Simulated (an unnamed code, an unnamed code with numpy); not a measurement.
# FeAs2 (Lollingite): the band gap under zero-point and thermal motion, part 4 of 5

How does the gap of FeAs2 (Lollingite) change when the atoms vibrate? The cell was relaxed beforehand at this level; its volume lies 5.9 % under that of the starting entry.

unnamed code; DFT LDA, scalar-relativistic, plane waves, PAW.

So far. Step 8 (Displaced supercell, sign -1): The run ends at a pressure of 0.72 GPa. Step 11 (The crystal at rest, 72 atoms): The run ends at a pressure of 0.05 GPa.

### 14. The crystal at rest, 96 atoms

System of this step: FeAs2 (Lollingite). The cell holds 96 atoms: 32 Fe and 64 As. Its edges and angles: a = 10.406 Å, b = 11.716 Å, c = 11.289 Å, α = 90.0°, β = 90.0°, γ = 90.0°. It derives from FeAs2, repeated 2×2×4.

Contents of input.yaml:

```yaml
crystal:
  lattice:
    - [10.4059729764, 0.0, 0.0]
    - [0.0, 11.7162830942, 0.0]
    - [0.0, 0.0, 11.2889344084]
  atoms:
    - { symbol: Fe, position: [0.0, 0.0, 0.0] }
    - { symbol: Fe, position: [0.5, 0.0, 0.0] }
    - { symbol: Fe, position: [0.0, 0.5, 0.0] }
    - { symbol: Fe, position: [0.5, 0.5, 0.0] }
    - { symbol: Fe, position: [0.0, 0.0, 0.25] }
    - { symbol: Fe, position: [0.5, 0.0, 0.25] }
    - { symbol: Fe, position: [0.0, 0.5, 0.25] }
    - { symbol: Fe, position: [0.5, 0.5, 0.25] }
    - { symbol: Fe, position: [0.0, 0.0, 0.5] }
    - { symbol: Fe, position: [0.5, 0.0, 0.5] }
    - { symbol: Fe, position: [0.0, 0.5, 0.5] }
    - { symbol: Fe, position: [0.5, 0.5, 0.5] }
    - { symbol: Fe, position: [0.0, 0.0, 0.75] }
    - { symbol: Fe, position: [0.5, 0.0, 0.75] }
    - { symbol: Fe, position: [0.0, 0.5, 0.75] }
    - { symbol: Fe, position: [0.5, 0.5, 0.75] }
    - { symbol: Fe, position: [0.25, 0.25, 0.125] }
    - { symbol: Fe, position: [0.75, 0.25, 0.125] }
    - { symbol: Fe, position: [0.25, 0.75, 0.125] }
    - { symbol: Fe, position: [0.75, 0.75, 0.125] }
    - { symbol: Fe, position: [0.25, 0.25, 0.375] }
    - { symbol: Fe, position: [0.75, 0.25, 0.375] }
    - { symbol: Fe, position: [0.25, 0.75, 0.375] }
    - { symbol: Fe, position: [0.75, 0.75, 0.375] }
    - { symbol: Fe, position: [0.25, 0.25, 0.625] }
    - { symbol: Fe, position: [0.75, 0.25, 0.625] }
    - { symbol: Fe, position: [0.25, 0.75, 0.625] }
    - { symbol: Fe, position: [0.75, 0.75, 0.625] }
    - { symbol: Fe, position: [0.25, 0.25, 0.875] }
    - { symbol: Fe, position: [0.75, 0.25, 0.875] }
[... 60 atom lines left out ...]
    - { symbol: As, position: [0.1600790434, 0.9301581614, 0.625] }
    - { symbol: As, position: [0.6600790434, 0.9301581614, 0.625] }
    - { symbol: As, position: [0.1600790434, 0.4301581614, 0.875] }
    - { symbol: As, position: [0.6600790434, 0.4301581614, 0.875] }
    - { symbol: As, position: [0.1600790434, 0.9301581614, 0.875] }
    - { symbol: As, position: [0.6600790434, 0.9301581614, 0.875] }
kpoints:
  mp_grid: { grid: [2, 2, 2] }
hamiltonian:
  xc: lda
scf:
  occupations: { method: gaussian, width: 0.01 }
  n_extra_bands: 24
output:
  stress: true
  eigenvalues: true
  eigenstates: { kpoints: [[0.0, 0.0, 0.0], [0.0, 0.0, 0.849024887]] }
```

The run is started by

```sh
$ dft run input.yaml --threads 16 --pin off --max-ram 61440MiB --backend cuda --events-out ev --progress --plain --runs-dir out
```

Numbers of over 12 decimals in the logs are rounded to 6 here.

What it wrote:

```text
[...]
Crystal: 96 atoms, lattice volume = 1376.339 Å³
Basis set: ecut = 420 eV, 26933 PW (Γ)
Bands: 760, of which v1, the nominal top of the filled ones, is band 736 counted from 1 (735 counted from 0)
Symmetry: 128 space group operations
[...]
k-points: 8
[...]
SCF 1 converged in 10 iterations: F = -446992.159572 eV  dr2 = 2.75e-9
[...]
SCF converged after 10 iterations
Free energy (F): -446992.159572 eV
[...]
Internal energy: -446992.159572 eV  (E = F + TS)
E sigma→0 (E₀):  -446992.159572 eV
Fermi energy:    15.580144 eV
[...]
```

The job ended after 6.7 s (1 × NVIDIA GB200 with 16 threads of Arm Neoverse V2, shared host; peak memory 2.1 GiB).

From the run's Fermi level; bands 1 to 736 are filled. Levels at the listed points:

```tsv
k1	k2	k3	band 734 (eV)	band 735 (eV)	band 736 (eV)	band 737 (eV)	band 738 (eV)	band 739 (eV)
0	0	0	-0.1845	-0.1122	-0.1122	0.1122	0.1122	0.402
0	0	0.849	-0.1561	-0.1389	-0.1389	0.0943	0.1899	0.3582
```

The run ends at a pressure of 0.00 GPa.

### 15. The gap's renormalisation, supercell 2×2×4, supercell k mesh 2×2×2

This step: DFT LDA, scalar-relativistic, plane waves, PAW (unnamed code with numpy post-processing).

### 16. Another volume, V/V0 0.985

A slightly different volume, for the modes' and the gap's change with it.

This step: DFT LDA, scalar-relativistic, plane waves, PAW (unnamed code).

System of this step: FeAs2 (Lollingite). The structure is orthorhombic, space group Pnnm (No. 58). Conventional cell: a = 5.177 Å, b = 5.829 Å, c = 2.808 Å, α = 90.00°, β = 90.00°, γ = 90.00°. Nearest to Fe lie 6 As at 2.30 to 2.32 Å. Nearest to As lie 3 Fe at 2.30 to 2.32 Å and 1 As at 2.47 Å. Farther neighbours are not listed.

Contents of input.yaml:

```yaml
crystal:
  lattice:
    - [5.1768403862, 0.0, 0.0]
    - [0.0, 5.828703153, 0.0]
    - [0.0, 0.0, 2.8080512844]
  atoms:
    - { symbol: Fe, position: [0.0, 0.0, 0.0] }
    - { symbol: Fe, position: [0.5, 0.5, 0.5] }
    - { symbol: As, position: [0.1798419133, 0.3603163228, 0.0] }
    - { symbol: As, position: [0.8201580867, 0.6396836772, 0.0] }
    - { symbol: As, position: [0.6798419133, 0.1396836772, 0.5] }
    - { symbol: As, position: [0.3201580867, 0.8603163228, 0.5] }
kpoints:
  mp_grid: { grid: [8, 6, 12] }
hamiltonian:
  xc: lda
scf:
  occupations: { method: fixed }
output:
  forces: true
  stress: true
  eigenvalues: true
relax:
  adjacent_minimum: "off"
  f_tol: 0.001
  max_steps: 60
  cell: { stress_tol: 0.01, fix: [volume] }
```

What it wrote:

```text
[...]
Crystal: 6 atoms, lattice volume = 84.731 Å³
Basis set: ecut = 420 eV, 1647 PW (Γ)
Bands: 56, of which v1, the nominal top of the filled ones, is band 46 counted from 1 (45 counted from 0)
Symmetry: 8 space group operations
[...]
k-points: 140 of 576
[...]
cell:  # Å, volume = 84.7309 Å³
    - [5.182709, 0.0, 0.0]
    - [0.0, 5.831490, 0.0]
    - [0.0, 0.0, 2.803531]
  atoms:
    - { symbol: Fe, position: [0, 0, 0.0] }
    - { symbol: Fe, position: [0.5, 0.5, 0.5] }
    - { symbol: As, position: [0.179477, 0.360211, 0.0] }
    - { symbol: As, position: [0.820523, 0.639789, 0.0] }
    - { symbol: As, position: [0.679477, 0.139789, 0.5] }
    - { symbol: As, position: [0.320523, 0.860211, 0.5] }
[key lines of the parts left out:]
SCF converged after 6 iterations
Free energy (F): -27936.998836 eV
Fermi energy:    15.777036 eV
P = ⅓ Tr σ = 2.6042 GPa (26.042 kbar)
```

Elapsed: 6.9 s, on 1 × NVIDIA GB200 with 16 threads; peak memory 1.1 GiB.

Relaxation path:

```tsv
step	energy less that of the first step (eV)	largest force component (eV/Å)	pressure (GPa)	volume (Å³)
1	0.0000	0.0289	2.70	84.73
3	-0.0004	0.0045	2.60	84.73
5	-0.0004	0.0001	2.60	84.73
6	-0.0004	0.0001	2.60	84.73
```

The log counts 1 steps on a newly chosen plane-wave basis, not all of them marked here; energy and pressure can jump at such steps.

The run keeps the 8 symmetry operations that it works with, so distortions that break them were not tested.

```tsv
conventional cell, symmetrised	before	after	change
a (Å)	5.177	5.183	+0.1 %
b (Å)	5.829	5.831	+0.0 %
c (Å)	2.808	2.804	-0.2 %
volume (Å³/atom)	14.12	14.12	-0.0 %
```

Final coordinates:

```xyz
6
Lattice="5.1827 0.0000 0.0000 0.0000 5.8315 0.0000 0.0000 0.0000 2.8035" Properties=species:S:1:pos:R:3 pbc="T T T"
Fe    0.0000    0.0000    0.0000
Fe    2.5914    2.9157    1.4018
As    0.9302    2.1006    0.0000
As    4.2525    3.7309    0.0000
As    3.5215    0.8152    1.4018
As    1.6612    5.0163    1.4018
```

Numbers from this step:

```
free energy                         : -27936.9988 eV
pressure                            : 2.604 GPa
energy per atom                     : -4656.1665 eV
volume per atom                     : 14.12 Å³
gap on the ground-state mesh        : 0.2266 eV
direct gap on the ground-state mesh : 0.5312 eV
```

### 17. Band edges at this volume, V/V0 0.985

Contents of input.yaml:

```yaml
crystal:
  lattice:
    - [5.182709186, 0.0, 0.0]
    - [0.0, 5.8314900312, 0.0]
    - [0.0, 0.0, 2.8035310488]
  atoms:
    - { symbol: Fe, position: [0.0, 0.0, 0.0] }
    - { symbol: Fe, position: [0.5, 0.5, 0.5] }
    - { symbol: As, position: [0.1794765078, 0.360211356, 0.0] }
    - { symbol: As, position: [0.8205234922, 0.639788644, 0.0] }
    - { symbol: As, position: [0.6794765078, 0.139788644, 0.5] }
    - { symbol: As, position: [0.3205234922, 0.860211356, 0.5] }
kpoints:
  mp_grid: { grid: [8, 6, 12] }
hamiltonian:
  xc: lda
scf:
  occupations: { method: gaussian, width: 0.01 }
  n_extra_bands: 12
output:
  eigenvalues: true
  eigenstates: { kpoints: [[0.5, 0.5, 0.5], [0.0, 0.0, -0.287743778]] }
checkpoint:
  read: start.run
  write: ck
  compress: false
  write_wavefunctions: false
  write_every: 100000
```

What it wrote:

```text
[...]
GPU FFT provider: cuFFT
GPU libraries: cuBLAS 13.8.1, cuFFT 12.4.0, cuSOLVER 12.3.2
[...]
Crystal: 6 atoms, lattice volume = 84.731 Å³
Basis set: ecut = 420 eV, 1647 PW (Γ)
Bands: 58, of which v1, the nominal top of the filled ones, is band 46 counted from 1 (45 counted from 0)
Symmetry: 8 space group operations
[...]
k-points: 140 of 576
[...]
GPU buffer pool allocated for 28800 grid points (all kernels)
[...]
SCF iter   6: F=-27936.998836 eV  HF=-27936.998836 eV  |F-HF|=3.64e-12  |Δ(HF+E_count)|=  3.64e-12  Δρ=3.50e-8  dr2=9.10e-13  ethr=1.00e-12  ⟨swp⟩=1.0  Hψ=17090  notcnv=0
SCF 1 converged in 6 iterations: F = -27936.998836 eV  dr2 = 9.10e-13
[...]
SCF converged after 6 iterations
Free energy (F): -27936.998836 eV
[...]
Internal energy: -27936.998836 eV  (E = F + TS)
E sigma→0 (E₀):  -27936.998836 eV
Fermi energy:    15.890314 eV
[...]
--- Band table (eV; the first three rows and the last of 140) ---
  k-point 0: bands = [... 42 lower, 15.0534, 15.5001, 15.5221, 15.6088, 17.5111, 18.5186, 20.1405, 20.7497, ... 8 higher]
  k-point 1: bands = [... 42 lower, 15.0457, 15.4053, 15.4784, 15.5424, 17.3737, 17.7720, 19.9550, 20.0885, ... 8 higher]
  k-point 2: bands = [... 42 lower, 15.0118, 15.1058, 15.3551, 15.3734, 16.3610, 17.5671, 18.2536, 19.3709, ... 8 higher]
  k-point 139: bands = [... 42 lower, 14.7597, 14.7597, 15.7770, 15.7770, 16.3807, 16.3807, 18.3504, 18.3504, ... 8 higher]
```

Run time: 2 s. Hardware: 1 × NVIDIA GB200 with 16 threads; peak memory 1.2 GiB; 4.3 s of CPU time.

From the run's Fermi level; bands 1 to 46 are filled. Levels at the listed points:

```tsv
k1	k2	k3	band 44 (eV)	band 45 (eV)	band 46 (eV)	band 47 (eV)	band 48 (eV)	band 49 (eV)
0.5	0.5	0.5	-1.131	-0.1133	-0.1133	0.4904	0.4904	2.46
0	0	-0.2877	-1.042	-0.9645	-0.5722	0.0953	0.7689	1.636
```

### 18. Phonons, q mesh 2×2×4, V/V0 0.985

input.yaml, the sections that differ from step 17:

```yaml
scf:
  occupations: { method: fixed }
output:
  eigenvalues: true
phonons:
  method: dfpt
  qmesh: [2, 2, 4]
  temperatures: { t_max: 1000, t_step: 50 }
  qpath:
    path:
      - [[0.0, 0.0, 0.0], [0.0, 0.0, 0.5], [0.5, 0.0, 0.5], [0.5, 0.0, 0.0], [0.0, 0.0, 0.0], [0.0, 0.5, 0.0], [0.0, 0.5, 0.5], [0.5, 0.5, 0.5], [0.5, 0.5, 0.0], [0.0, 0.5, 0.0]]
      - [[0.5, 0.0, 0.0], [0.5, 0.5, 0.0]]
      - [[0.0, 0.5, 0.5], [0.0, 0.0, 0.5]]
    npoints: 10
# crystal, kpoints, hamiltonian: as in step 17
# checkpoint: removed
```

What it wrote:

```text
[...]
Crystal: 6 atoms, lattice volume = 84.731 Å³
Basis set: ecut = 420 eV, 1647 PW (Γ), exchange–correlation on 72×80×40 points (8 copies of the dense FFT grid, shifted against one another)
Bands: 56, of which v1, the nominal top of the filled ones, is band 46 counted from 1 (45 counted from 0)
Symmetry: 8 space group operations
k-points: 140 of 576
[...]
167.53      1             4.2643
        189.72      1             3.8576
        246.70      1             0.0000
        253.50      1             0.0000
        253.75      1             0.0000
        283.86      1             0.0000
        288.48      1            14.2544
        301.54      1             0.0000
        304.86      1             0.6434
        331.22      1            44.5170
        355.89      1            58.6892
        358.13      1            26.4795
--- Phonons (arbitrary-q DFPT): 12 irreducible q on the 2×2×4 mesh ---
[...]
interpolated dispersion: 114 rows × 18 modes
[...]
[key lines of the parts left out:]
SCF converged after 12 iterations
```

Wall time 41 s (1 × NVIDIA GB200 with 16 threads); peak memory 6.1 GiB.

### 19. Another volume, V/V0 1.015

A slightly different volume, for the modes' and the gap's change with it.

The cell differs from the one that the last finished run ended in (a 5.183 → 5.229 Å, b 5.831 → 5.887 Å, c 2.804 → 2.836 Å).

Contents of input.yaml:

```yaml
crystal:
  lattice:
    - [5.2288724193, 0.0, 0.0]
    - [0.0, 5.8872870097, 0.0]
    - [0.0, 0.0, 2.8362747965]
  atoms:
    - { symbol: Fe, position: [0.0, 0.0, 0.0] }
    - { symbol: Fe, position: [0.5, 0.5, 0.5] }
    - { symbol: As, position: [0.1798419133, 0.3603163228, 0.0] }
    - { symbol: As, position: [0.8201580867, 0.6396836772, 0.0] }
    - { symbol: As, position: [0.6798419133, 0.1396836772, 0.5] }
    - { symbol: As, position: [0.3201580867, 0.8603163228, 0.5] }
kpoints:
  mp_grid: { grid: [8, 6, 12] }
hamiltonian:
  xc: lda
scf:
  occupations: { method: fixed }
output:
  forces: true
  stress: true
  eigenvalues: true
relax:
  adjacent_minimum: "off"
  f_tol: 0.001
  max_steps: 60
  cell: { stress_tol: 0.01, fix: [volume] }
```

What it wrote:

```text
[...]
Crystal: 6 atoms, lattice volume = 87.312 Å³
Basis set: ecut = 420 eV, 1699 PW (Γ)
Bands: 56, of which v1, the nominal top of the filled ones, is band 46 counted from 1 (45 counted from 0)
Symmetry: 8 space group operations
[...]
k-points: 140 of 576
[...]
cell:  # Å, volume = 87.3115 Å³
    - [5.222911, 0.0, 0.0]
    - [0.0, 5.884569, 0.0]
    - [0.0, 0.0, 2.840823]
  atoms:
    - { symbol: Fe, position: [0, 0.0, 0.0] }
    - { symbol: Fe, position: [0.5, 0.500000, 0.500000] }
    - { symbol: As, position: [0.180208, 0.360429, 0.0] }
    - { symbol: As, position: [0.819792, 0.639571, 0.0] }
    - { symbol: As, position: [0.680208, 0.139571, 0.500000] }
    - { symbol: As, position: [0.319792, 0.860429, 0.500000] }
[key lines of the parts left out:]
SCF converged after 7 iterations
Free energy (F): -27936.999350 eV
Fermi energy:    15.167820 eV
P = ⅓ Tr σ = -2.3938 GPa (-23.938 kbar)
```

Run time: 6 s. Hardware: 1 × NVIDIA GB200 with 16 threads; peak memory 1.2 GiB.

Step by step:

```tsv
step	energy less that of the first step (eV)	largest force component (eV/Å)	pressure (GPa)	volume (Å³)
1	0.0000	0.0273	-2.48	87.31
3	-0.0003	0.0045	-2.39	87.31
5	-0.0003	0.0002	-2.39	87.31
6	-0.0003	0.0002	-2.39	87.31
```

The log counts 1 steps on a newly chosen plane-wave basis, not all of them marked here; energy and pressure can jump at such steps.

Forces are held to the 8 operations that the run works with; a distortion that breaks them can't arise in this run.

```tsv
conventional cell, symmetrised	before	after	change
a (Å)	5.229	5.223	-0.1 %
b (Å)	5.887	5.885	-0.0 %
c (Å)	2.836	2.841	+0.2 %
volume (Å³/atom)	14.55	14.55	+0.0 %
```

Final coordinates:

```xyz
6
Lattice="5.2229 0.0000 0.0000 0.0000 5.8846 0.0000 0.0000 0.0000 2.8408" Properties=species:S:1:pos:R:3 pbc="T T T"
Fe    0.0000    0.0000    0.0000
Fe    2.6115    2.9423    1.4204
As    0.9412    2.1210    0.0000
As    4.2817    3.7636    0.0000
As    3.5527    0.8213    1.4204
As    1.6702    5.0633    1.4204
```

Numbers from this step:

```
free energy                         : -27936.9993 eV
pressure                            : -2.394 GPa
energy per atom                     : -4656.1666 eV
volume per atom                     : 14.55 Å³
gap on the ground-state mesh        : 0.2204 eV
direct gap on the ground-state mesh : 0.5023 eV
```

Between step 16 and this run (V/V0 1.015) the value for the gap on the ground-state mesh moves from 0.227 eV to 0.220 eV.

(Continued in part 5 of 5.)

[Launcher and loader lines and one remark on files are left out of these logs.]

[Logs are printed without paths, hosts, clocks, repeated set-up lines and the standing remarks that a program may print on its own settings, such as how far it seeks lower states.]

[Hosts, paths, dates, database ids (printed as entryN), source tags and the programs' standing remarks are cut or masked in the printed files.]
